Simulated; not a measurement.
## Bands, cutoff and cost in G0W0 for BiOBr (P4/nmm)

Wanted: a G0W0 gap for BiOBr (P4/nmm) that is converged in bands and cutoff, or an estimate of the limit.

Calculated with an electronic-structure code; G0W0 on PBE, plane waves, PAW.

The database entry behind the starting cell differs from later determinations by our own check (0.1 to 0.3 % short, probably kX units), so it need not match the best structure at ambient conditions.

## (1) Set-up

It takes space group P4/nmm (No. 129, tetragonal). The conventional cell has a = 3.916 Å, b = 3.916 Å, c = 8.077 Å, α = 90.00°, β = 90.00°, γ = 90.00°. Nearest to Bi lie 4 O at 2.32 Å and 4 Br at 3.18 Å. Br has 4 Bi at 3.18 Å nearest. Nearest to O lie 4 Bi at 2.32 Å. Farther neighbours and most contacts between anions are not listed.

The cell and positions come from the Crystallography Open Database and are kept as given unless a step says otherwise. Spin-orbit coupling is left out unless a step names it. The default PAW set here is soft_2. Its files were made with PBE.

## (2) 281 empty bands, screening to 100 eV

G0W0 replaces the xc potential by the self-energy, built once from these orbitals. Only a window of levels is corrected, while the sums run over the empty bands that the input names.

input.yaml reads:

```yaml
crystal:
  lattice:
    - [3.916, 0.0, 0.0]
    - [0.0, 3.916, 0.0]
    - [0.0, 0.0, 8.077]
  atoms:
    - { symbol: Bi, position: [0.0, 0.5, 0.154] }
    - { symbol: Bi, position: [0.5, 0.0, 0.846] }
    - { symbol: Br, position: [0.0, 0.5, 0.653] }
    - { symbol: Br, position: [0.5, 0.0, 0.347] }
    - { symbol: O, position: [0.0, 0.0, 0.0] }
    - { symbol: O, position: [0.5, 0.5, 0.0] }
kpoints:
  mp_grid: { grid: [4, 4, 2] }
hamiltonian:
  xc: pbe
scf:
  occupations: { method: fixed }
gw:
  n_empty_bands: 281
  ecut_chi: 100.0
  qp_bands: [v2, c2]
  qp_kpoints: band_edges
  screening: { model: contour_deformation }
```

The run is started by

```
> dft run input.yaml --threads 3 --pin off --max-ram 64512MiB --backend cuda --events-out ev --progress --plain --runs-dir out --devices 1 --max-vram 24GiB  # rebuilt from the run's record
```

Numbers of over 12 decimals in the logs are rounded to 6 here.

The log of the run:

```text
GPUs: using 1 of 1 available (devices: 1).
Engine: dft, x86_64-unknown-linux-gnu
Pseudopotentials: kind: paw
Pseudopotential: Bi, paw, valence charge 15, recommended cutoff 420 eV (normal), Bi.paw
Pseudopotential: Br, paw, valence charge 7, recommended cutoff 420 eV (normal), Br.paw
Pseudopotential: O, paw, valence charge 6, recommended cutoff 420 eV (normal), O.paw
Functional definition: PBE
  parameter kappa = 0.804
  parameter beta = 0.066725
  exchange = pbe_x(kappa = kappa, mu = beta*pi^2/3)
  correlation = pbe_c(beta = beta)
device memory: the entry about to start is reckoned to put 1.5 GiB on a device that reports 66.6 GiB free (of which the cap on the GPU budget leaves the run 24.0 GiB)
GPU FFT provider: cuFFT
GPU libraries: cuBLAS 13.8.1, cuFFT 12.4.0, cuSOLVER 12.3.2
Crystal: 6 atoms, lattice volume = 123.861 Å³
Basis set: ecut = 420 eV, 2419 PW (Γ)
Bands: 34, of which v1, the nominal top of the filled ones, is band 28 counted from 1 (27 counted from 0)
Symmetry: 16 space group operations
Space group: P4/nmm (ITA 129), of the structure as read, at distance tolerance 5.0e-5 Å
k-points: 12 of 32
Non-local potential: Bi, projectors of the file, l = 0: 2, l = 1: 2, l = 2: 2, l = 3: 2
Non-local potential: Br, projectors of the file, l = 0: 2, l = 1: 2, l = 2: 2
Non-local potential: O, projectors of the file, l = 0: 2, l = 1: 2, l = 2: 1
PAW form: soft (Blöchl's): semilocal exchange-correlation on the pseudo side does not see the compensation charge
PAW one-centre angular grid: Bi, 590 points (default); XC on 64 Gauss nodes
PAW one-centre angular grid: Br, 110 points (default); XC on 64 Gauss nodes
PAW one-centre angular grid: O, 110 points (default); XC on 64 Gauss nodes
Initial density: superposition of atomic densities (neutral atoms: chi_scale 0, normalization atom), corrected by the library's trained network
Initial wavefunctions: pseudopotential atomic-orbital guess
GPU buffer pool allocated for 39366 grid points (all kernels)
GPU transforms: local potential and band sums: pruned to the plane-wave sphere, on 27×27×54
Functional: x = pbe(κ = 0.804, μ = 0.219515), c = pbe(β = 0.066725)
SCF iter   1: F=—  HF=-31495.994603 eV  |F-HF|=—  |Δ(HF+E_count)|=         —  Δρ=1.38e-3  dr2=2.33e-3  ethr=1.77e-3  ⟨swp⟩=5.1  Hψ=1587  notcnv=0  defer=45
preconditioner: auto → Resta (q_TF=auto, 2.390 Å⁻¹)  ε∞=3.3  [insulator: Δε(μ)=2.281 eV  Ē_g=16.487 eV  n_scr=30 (ndim 8)  ℏωp=25.0 eV  f_vac=0.002  ε∞_Penn≈3.3]
SCF iter   2: F=—  HF=-31495.994125 eV  |F-HF|=—  |Δ(HF+E_count)|=   4.77e-4  Δρ=7.88e-4  dr2=3.09e-4  ethr=4.17e-6  ⟨swp⟩=3.1  Hψ=990  notcnv=0  defer=48
SCF iter   3: F=—  HF=-31495.994487 eV  |F-HF|=—  |Δ(HF+E_count)|=   3.62e-4  Δρ=3.93e-4  dr2=1.07e-4  ethr=5.52e-7  ⟨swp⟩=2.2  Hψ=607  notcnv=0  defer=48
SCF iter   4: F=—  HF=-31495.994695 eV  |F-HF|=—  |Δ(HF+E_count)|=   2.09e-4  Δρ=1.27e-4  dr2=2.07e-5  ethr=1.91e-7  ⟨swp⟩=2.1  Hψ=617  notcnv=0  defer=46
SCF iter   5: F=—  HF=-31495.994698 eV  |F-HF|=—  |Δ(HF+E_count)|=   2.45e-6  Δρ=2.65e-5  dr2=4.88e-7  ethr=3.70e-8  ⟨swp⟩=2.0  Hψ=523  notcnv=0  defer=29
SCF iter   6: F=-31495.994699 eV  HF=-31495.994699 eV  |F-HF|=6.64e-8  |Δ(HF+E_count)|=   1.22e-6  Δρ=6.94e-6  dr2=3.75e-8  ethr=1.79e-10  ⟨swp⟩=10.4  Hψ=1688  notcnv=0
SCF 1 converged in 6 iterations: F = -31495.994699 eV  dr2 = 3.75e-8
  greatest PAW one-centre occupation: 0.991 electrons in one spin orbital (limit 2), on the Bi atom at site 1 (counted from 0), in its partial waves of l = 2
device memory: the entry about to start is reckoned to put 2.1 GiB on a device that reports 66.6 GiB free (of which the cap on the GPU budget leaves the run 24.0 GiB)
NSCF: frozen V_eff on 12 k-points
the band table was solved once the SCF had ended and its energy, with any forces and stress, was formed, with the checks that follow a solve (1651 applications of the Hamiltonian). They found nothing against the state; the energy, forces and stress were not computed again (output.eigenvalues in the input reference)
device memory: the entry about to start is reckoned to put 4.3 GiB on a device that reports 66.6 GiB free (of which the cap on the GPU budget leaves the run 24.0 GiB)
NSCF: frozen V_eff on 12 k-points
G₀W₀ screening: q 1/12
[... further progress lines ...]
SCF converged after 6 iterations
Free energy (F): -31495.994699 eV
Harris-Foulkes:  -31495.994699 eV  (|F-HF|=6.64e-8)
Internal energy: -31495.994699 eV  (E = F + TS)
E sigma→0 (E₀):  -31495.994699 eV
Fermi energy:    7.519382 eV
--- Per-component energies (eV) ---
  E_band       = -223.224860
  E_kinetic    = 1220.681584
  E_local      = -5442.198376  (includes V_loc(G=0)·N_el)
  E_nonlocal   = 1365.872382
  E_hartree    = 1993.795276
  E_xc         = -982.155162
  E_vxc        = -687.464016  (∫ρ·V_xc dr)
  E_paw        = -26135.564452  (= ΣΔE_a)
  E_vpaw       = -667.715026  (= ΣTr[D̂ρ^β])
  E_aug_tail   = 0.004049  (compensation charges beyond the density's cutoff)
  E_ewald      = -3516.430001
  E_smearing   = -0.000000  (= −TS)
  E_closure    = 0.000000  (closes the sum)
  Σ components = -31495.994699   (vs F -31495.994699, Δ=0.00e0)
--- Band table (eV; the first three rows and the last of 12) ---
  k-point 0: bands = [... 24 lower, 6.5582, 6.8282, 6.8282, 6.9323, 10.0035, 10.9283, 12.5982, 12.5982, ... 2 higher]
  k-point 1: bands = [... 24 lower, 6.6770, 7.1288, 7.1288, 7.4441, 9.8091, 10.1767, 12.4295, 12.4295, ... 2 higher]
  k-point 2: bands = [... 24 lower, 6.9746, 7.0943, 7.2669, 7.4665, 11.5706, 11.8394, 11.8690, 12.3638, ... 2 higher]
  k-point 11: bands = [... 24 lower, 6.4786, 6.4786, 6.5887, 6.5887, 11.6553, 11.6553, 12.9814, 12.9814, ... 2 higher]
--- G₀W₀: contour deformation, 6 samples at zero and on the imaginary axis and 1 off it, 32 q-points, 281 empty bands' worth ---
  eigenvalues of the whole cell's RPA ε∞ on this k-mesh (on a slab, of 1 + 4πα/V) = 5.2525, 7.1634, 7.1634; static W/v taken at q = 0 is 0.153003
  bands read: the sum over 309 bands ends inside a degenerate multiplet in 6 slots, whose members it reads at an even weight; the widest, k=4: bands 309 to 310 (counted from 1) at 1/2 each
  gw.qp_kpoints: band_edges: 10 of 12 stored k-points solved, in 1 pass; an edge of the gap read off the rows below is read off those points alone
    valence top: of the k-points left out ik 8 came nearest to being solved in a further pass, in band 28 (counted from 1, as in the quasiparticle table): it holds the edge there only if its correction is more favourable than any solved in that band by at least 0.803 eV; those differ by 0.314 eV
    conduction bottom: of the k-points left out ik 8 came nearest to being solved in a further pass, in band 29 (counted from 1, as in the quasiparticle table): it holds the edge there only if its correction is more favourable than any solved in that band by at least 1.839 eV; those differ by 0.284 eV
    ik  band        ε_KS         Σx   Σc(E_QP)       V_xc       Z   E_QP_lin       E_QP  E_QP is
     0    27      6.8282   -19.6908     2.8454   -16.1170  0.7516     6.0894     6.0998  root
     0    28      6.9323   -18.8098     2.3312   -15.7447  0.7613     6.1882     6.1984  root
     0    29     10.0035   -10.3432    -3.5756   -14.3031  0.8077    10.3893    10.3878  root
     0    30     10.9283   -10.6540    -3.5023   -14.5443  0.7990    11.3179    11.3163  root
     1    27      7.1288   -20.0180     2.8064   -16.4708  0.7543     6.3777     6.3880  root
     1    28      7.4441   -19.8345     2.4268   -16.6814  0.7627     6.7087     6.7178  root
     1    29      9.8091    -9.6542    -3.4348   -13.3801  0.8095    10.1010    10.1002  root
     1    30     10.1767    -9.3847    -3.6662   -13.4163  0.8118    10.5435    10.5421  root
     2    27      7.2669   -20.9677     3.0739   -17.2488  0.7509     6.6144     6.6219  root
     2    28      7.4665   -20.5832     2.5618   -17.4218  0.7608     6.8612     6.8669  root
     2    29     11.5706   -11.4130    -3.5973   -15.5857  0.7888    12.1503    12.1460  root
     2    30     11.8394   -10.5769    -3.8394   -14.9278  0.7915    12.3543    12.3508  root
     3    27      7.1788   -19.9547     2.7859   -16.4163  0.7549     6.4156     6.4262  root
     3    28      7.4006   -21.1429     2.5465   -18.1429  0.7612     6.9441     6.9471  root
     3    29     11.3348   -11.3053    -3.5203   -15.3283  0.7906    11.8407    11.8375  root
     3    30     11.6347   -10.8991    -3.6893   -15.1077  0.7924    12.1575    12.1540  root
     4    27      7.4873   -21.2645     2.6034   -18.1914  0.7608     7.0143     7.0176  root
     4    28      7.4873   -21.2645     2.6034   -18.1914  0.7608     7.0143     7.0176  root
     4    29     11.9849   -11.2751    -3.6008   -15.4209  0.7894    12.5335    12.5299  root
     4    30     11.9849   -11.2751    -3.6008   -15.4209  0.7894    12.5335    12.5299  root
     5    27      7.5194   -21.1523     2.6442   -18.0037  0.7599     7.0112     7.0150  root
     5    28      7.5194   -21.1523     2.6442   -18.0037  0.7599     7.0112     7.0150  root
     5    29     11.8128   -10.8793    -3.5875   -14.9715  0.7937    12.3206    12.3176  root
     5    30     11.8128   -10.8793    -3.5875   -14.9715  0.7937    12.3206    12.3176  root
[...]
9    27      7.1092   -20.0569     2.8055   -16.5524  0.7548     6.4012     6.4102  root
     9    28      7.1092   -20.0569     2.8055   -16.5524  0.7548     6.4012     6.4102  root
     9    29     11.2762   -11.4103    -3.4301   -15.3359  0.7952    11.7742    11.7716  root
     9    30     11.2762   -11.4103    -3.4301   -15.3359  0.7952    11.7742    11.7716  root
    10    27      6.8200   -19.9287     2.9796   -16.1817  0.7490     6.0403     6.0526  root
    10    28      6.8200   -19.9287     2.9796   -16.1817  0.7490     6.0403     6.0526  root
    10    29     10.9841   -10.3286    -3.5337   -14.2541  0.8039    11.3775    11.3759  root
    10    30     10.9841   -10.3286    -3.5337   -14.2541  0.8039    11.3775    11.3759  root
```

Run time: 6.4 s. Hardware: 1 × NVIDIA H100 80GB HBM3 (shared by 3 runs) with 3 threads of AMD EPYC 7R13 (Zen 3), shared host; peak memory 1.4 GiB.

This step gave:

```
bands summed                                 : 309
RPA ε∞ on this mesh (eigenvalues)            : 5.252, 7.163, 7.163
plane waves in the screening matrix          : 281
q-points in the mesh                         : 32
G0W0 gap on the mesh                         : 3.083 eV
k of the valence top                         : 0, -0.5, 0
k of the conduction bottom                   : 0, 0, -0.5
starting gap on the mesh                     : 2.290 eV
Z at the valence top                         : 0.7608
Z at the conduction bottom                   : 0.8095
least direct G0W0 gap on the computed points : 3.382 eV
```

The gap on the mesh goes from 2.29 eV to 3.08 eV, a correction of +0.79 eV, though a band edge has moved to another state.

## (3) 795 empty bands, screening to 200 eV

Bands and screening cutoff are moved together, since each hides the error of the other.

Changes to input.yaml since step 2:

```diff
@@ -19,4 +19,4 @@
 gw:
-  n_empty_bands: 281
-  ecut_chi: 100.0
+  n_empty_bands: 795
+  ecut_chi: 200.0
   qp_bands: [v2, c2]
```

The log of the run:

```text
GPUs: using 1 of 1 available (devices: 1).
[...]
GPU FFT provider: cuFFT
GPU libraries: cuBLAS 13.8.1, cuFFT 12.4.0, cuSOLVER 12.3.2
Crystal: 6 atoms, lattice volume = 123.861 Å³
Basis set: ecut = 420 eV, 2419 PW (Γ)
Bands: 34, of which v1, the nominal top of the filled ones, is band 28 counted from 1 (27 counted from 0)
Symmetry: 16 space group operations
[...]
k-points: 12 of 32
[...]
GPU buffer pool allocated for 39366 grid points (all kernels)
[...]
SCF iter   1: F=—  HF=-31495.994603 eV  |F-HF|=—  |Δ(HF+E_count)|=         —  Δρ=1.38e-3  dr2=2.33e-3  ethr=1.77e-3  ⟨swp⟩=5.1  Hψ=1587  notcnv=0  defer=45
[...]
SCF iter   6: F=-31495.994699 eV  HF=-31495.994699 eV  |F-HF|=6.64e-8  |Δ(HF+E_count)|=   1.22e-6  Δρ=6.94e-6  dr2=3.75e-8  ethr=1.79e-10  ⟨swp⟩=10.4  Hψ=1688  notcnv=0
SCF 1 converged in 6 iterations: F = -31495.994699 eV  dr2 = 3.75e-8
[...]
NSCF: frozen V_eff on 12 k-points
[...]
G₀W₀ screening: q 1/12
[... further progress lines ...]
SCF converged after 6 iterations
Free energy (F): -31495.994699 eV
[...]
Internal energy: -31495.994699 eV  (E = F + TS)
E sigma→0 (E₀):  -31495.994699 eV
Fermi energy:    7.519382 eV
[...]
--- Band table (eV; the first three rows and the last of 12) ---
  k-point 0: bands = [... 24 lower, 6.5582, 6.8282, 6.8282, 6.9323, 10.0035, 10.9283, 12.5982, 12.5982, ... 2 higher]
  k-point 1: bands = [... 24 lower, 6.6770, 7.1288, 7.1288, 7.4441, 9.8091, 10.1767, 12.4295, 12.4295, ... 2 higher]
  k-point 2: bands = [... 24 lower, 6.9746, 7.0943, 7.2669, 7.4665, 11.5706, 11.8394, 11.8690, 12.3638, ... 2 higher]
  k-point 11: bands = [... 24 lower, 6.4786, 6.4786, 6.5887, 6.5887, 11.6553, 11.6553, 12.9814, 12.9814, ... 2 higher]
[...]
0    27      6.8282   -19.6908     2.5855   -16.1170  0.7498     5.8200     5.8399  root
     0    28      6.9323   -18.8098     2.0402   -15.7447  0.7598     5.8866     5.9074  root
     0    29     10.0035   -10.3432    -3.7841   -14.3031  0.8058    10.1797    10.1793  root
     0    30     10.9283   -10.6540    -3.7520   -14.5443  0.7978    11.0667    11.0665  root
     1    27      7.1288   -20.0180     2.5326   -16.4708  0.7525     6.0942     6.1142  root
     1    28      7.4441   -19.8345     2.1078   -16.6814  0.7610     6.3790     6.3988  root
     1    29      9.8091    -9.6542    -3.6146   -13.3801  0.8078     9.9205     9.9203  root
     1    30     10.1767    -9.3847    -3.8897   -13.4163  0.8109    10.3188    10.3185  root
[...]
10    27      6.8200   -19.9287     2.7073   -16.1817  0.7471     5.7569     5.7803  root
    10    28      6.8200   -19.9287     2.7073   -16.1817  0.7471     5.7569     5.7803  root
    10    29     10.9841   -10.3286    -3.7430   -14.2541  0.8021    11.1669    11.1666  root
    10    30     10.9841   -10.3286    -3.7430   -14.2541  0.8021    11.1669    11.1666  root
```

The job ended after 20 s (1 × NVIDIA H100 80GB HBM3 (shared by 3 runs) with 3 threads; peak memory 2.7 GiB).

Numbers from this step:

| Item | Value |
| --- | --- |
| bands summed | 823 |
| RPA ε∞ on this mesh (eigenvalues) | 5.227, 7.094, 7.094 |
| plane waves in the screening matrix | 815 |
| q-points in the mesh | 32 |
| G0W0 gap on the mesh | 3.260 eV |
| k of the valence top | 0, -0.5, -0.5 |
| k of the conduction bottom | 0, 0, -0.5 |
| starting gap on the mesh | 2.290 eV |
| Z at the valence top | 0.7569 |
| Z at the conduction bottom | 0.8078 |
| least direct G0W0 gap on the computed points | 3.522 eV |

Against the run with 4×4×2 mesh, 281 empty bands, screening to 100 eV, the gap moves by +0.18 eV.

## (4) Changing the frequency model: 4×4×2 mesh, 795 empty bands, screening to 200 eV, plasmon pole

A plasmon pole stands in for the full frequency dependence of the screening; this run shows what that costs in accuracy.

Changes to input.yaml since step 3:

```diff
@@ -23,2 +23,2 @@
   qp_kpoints: band_edges
-  screening: { model: contour_deformation }
+  screening: { model: godby_needs }
```

The log of the run:

```text
GPUs: using 1 of 1 available (devices: 1).
[...]
GPU FFT provider: cuFFT
GPU libraries: cuBLAS 13.8.1, cuFFT 12.4.0, cuSOLVER 12.3.2
Crystal: 6 atoms, lattice volume = 123.861 Å³
Basis set: ecut = 420 eV, 2419 PW (Γ)
Bands: 34, of which v1, the nominal top of the filled ones, is band 28 counted from 1 (27 counted from 0)
Symmetry: 16 space group operations
[...]
k-points: 12 of 32
[...]
1    30     10.1767    -9.3847    -3.8280   -13.4163  0.8264    10.3805    10.3802  root
[...]
10    27      6.8200   -19.9287     2.6783   -16.1817  0.7732     5.7629     5.7513  root
    10    28      6.8200   -19.9287     2.6783   -16.1817  0.7732     5.7629     5.7513  root
    10    29     10.9841   -10.3286    -3.6828   -14.2541  0.8198    11.2271    11.2267  root
    10    30     10.9841   -10.3286    -3.6828   -14.2541  0.8198    11.2271    11.2267  root
[key lines of the parts left out:]
SCF converged after 6 iterations
Free energy (F): -31495.994699 eV
Fermi energy:    7.519382 eV
```

The job ended after 30 s (1 × NVIDIA H100 80GB HBM3 (shared by 3 runs) with 3 threads; peak memory 3.2 GiB; 59 s of CPU time).

Numbers from this step:

| Quantity | Value |
| --- | --- |
| bands summed | 823 |
| plasmon-pole fit frequency | 24.97 eV |
| RPA ε∞ on this mesh (eigenvalues) | 5.227, 7.094, 7.094 |
| plane waves in the screening matrix | 815 |
| G0W0 gap on the mesh | 3.235 eV |
| k of the valence top | 0, -0.5, -0.5 |
| k of the conduction bottom | 0, 0, -0.5 |
| starting gap on the mesh | 2.290 eV |
| least direct G0W0 gap on the computed points | 3.569 eV |

Against the run with 4×4×2 mesh, 795 empty bands, screening to 200 eV, the gap moves by −0.02 eV.

## (5) Side by side

Times are wall times on 1 × NVIDIA H100 80GB HBM3 (shared by 3 runs) with 3 threads of AMD EPYC 7R13 (Zen 3), shared host, good to a factor of about two.

| mesh | files | frequency | bands summed | cutoff (eV) | start (eV) | G0W0 (eV) | time | host memory (GiB) |
| --- | --- | --- | --- | --- | --- | --- | --- | --- |
| 4×4×2 | default PAW | contour deformation | 309 | 100 | 2.290 | 3.083 | 6.4 s | 1.4 |
| 4×4×2 | default PAW | contour deformation | 823 | 200 | 2.290 | 3.260 | 20 s | 2.7 |
| 4×4×2 | default PAW | plasmon pole | 823 | 200 | 2.290 | 3.235 | 30 s | 3.2 |

The parts of the quasiparticle energy at the two band edges (eV; QP = start + Σx + Σc − Vxc):

| run | edge | start | Σx | Σc | Vxc | Z | QP |
| --- | --- | --- | --- | --- | --- | --- | --- |
| 309 bands | valence top | 7.49 | -21.26 | 2.60 | -18.19 | 0.76 | 7.02 |
| 309 bands | conduction bottom | 9.81 | -9.65 | -3.43 | -13.38 | 0.81 | 10.10 |
| 823 bands | valence top | 7.52 | -21.15 | 2.29 | -18.00 | 0.76 | 6.66 |
| 823 bands | conduction bottom | 9.81 | -9.65 | -3.61 | -13.38 | 0.81 | 9.92 |

 Where G0W0 reorders the edges (309 bands), the two states listed lie further apart at the start than the starting gap.

## (6) What came out

| Property | Result |
| --- | --- |
| 309 bands, 100 eV | 3.083 eV |
| 823 bands, 200 eV | 3.260 eV |
| mesh and start | 4×4×2, PBE |

**Reading.** From 309 to 823 bands the gap moves by +0.18 eV while the time grows 3.2-fold. The states at the edges change along the series or lie close to crossing, so no limit is drawn from it. The plasmon-pole model gives −0.02 eV against contour deformation, 3 % of the correction (the least direct gap moves by +0.05 eV), and saved no time in this program. The 4×4×2 mesh misses a band edge: over a band path and its finer mesh (run apart) the PBE gap is 2.17 eV, so the G0W0 gap over the zone may lie about 0.12 eV below its value on the mesh. The 4×4×2 mesh is coarse for this cell (its supercell is 16 Å along the shortest edge). The RPA ε∞ on it, from the PBE start, is 5.23 and 7.09; such meshes misread the long-range screening, most where the gap is narrow. Where an edge is built on 6p states of lead, bismuth or thallium, scalar-relativistic gaps usually stand too wide, by a few tenths to over one eV. The many-body steps are scalar-relativistic: spin-orbit coupling is not in them.

[Paths, hosts, dates, memory and timing lines, banners, echoed tables and standing remarks are left out of the program output.]

[Logs are printed without paths, hosts, clocks, repeated set-up lines and the standing remarks that a program may print on its own settings, such as how far it seeks lower states.]

[Runs of the session that timed out or met a known fault of the program may be left out.]

[Cells called generated may have been cut or substituted from an entry of the Crystallography Open Database or the Materials Project.]

[Hosts, paths, dates, database ids (printed as entryN), source tags and the programs' standing remarks are cut or masked in the printed files.]
